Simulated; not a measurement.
Computed results, one entry a study.

**λ, α²F and ρ(T) of Pt (Fm-3m)**

Symmetry: Fm-3m, No. 225, cubic system. Conventional cell: a = 3.971 Å, b = 3.971 Å, c = 3.971 Å, α = 90.00°, β = 90.00°, γ = 90.00°. Pt has 12 Pt at 2.81 Å nearest.

```xyz
1
Lattice="0.0000 1.9854 1.9854 1.9854 0.0000 1.9854 1.9854 1.9854 0.0000" Properties=species:S:1:pos:R:3 pbc="T T T"
Pt    0.0000    0.0000    0.0000
```

| Property | Result |
| --- | --- |
| method | DFT PBE, scalar-relativistic, plane waves, PAW |
| program | unnamed code |
| settings of one run | cutoff 420 eV, 18×18×18 k-mesh, Methfessel-Paxton occupations, smearing width 0.2 eV, 24×24×24 scattering mesh, 6×6×6 q-mesh |
| cost | 8 runs, 30 min in all on 4 threads of Intel Xeon Platinum 8375C at 2.90GHz (Ice Lake), shared host (the runs of this entry) |
| notes | No spin–orbit coupling, which matters for Pt. In the run quoted no mode is imaginary at the wavevectors of the 6×6×6 mesh; wavevectors off that mesh are interpolated. Only scattering by harmonic phonons counts; impurities, grain boundaries and thermal expansion are left out. |
| run | PBE, q 6×6×6, k 18×18×18, scattering 24×24×24 |
| coupling constant λ | 0.559 |
| log mean phonon energy ħω_log | 9.38 meV |
| states at the Fermi level | 1.13 states/eV/spin/cell |
| resistivity at 300 K | 9.39 μΩ cm |
| Drude plasma energy | 8.52 eV |
| resistivity times mean free path | 3.59 × 10⁻¹⁶ Ω m² |
| change between its two finest scattering meshes | λ 1 % |
| time of that run | 23 min |

On the last rung that gave a resistivity at the base settings (q 6×6×6, k 18×18×18, scattering 24×24×24), Pt (Fm-3m) has λ = 0.56 and a phonon-limited resistivity of 9.39 μΩ cm at 300 K. The Sommerfeld coefficient follows from γ = (π²/3) k_B² N(E_F)(1 + λ) with both spins counted, 8.29 with the factor and 5.32 without (mJ/(mol K²), run with q 6×6×6, k 18×18×18, scattering 24×24×24).

[Logs are printed without paths, hosts, clocks, repeated set-up lines and the standing remarks that a program may print on its own settings, such as how far it seeks lower states.]

[Hosts, paths, dates, database ids (printed as entryN), source tags and the programs' standing remarks are cut or masked in the printed files.]
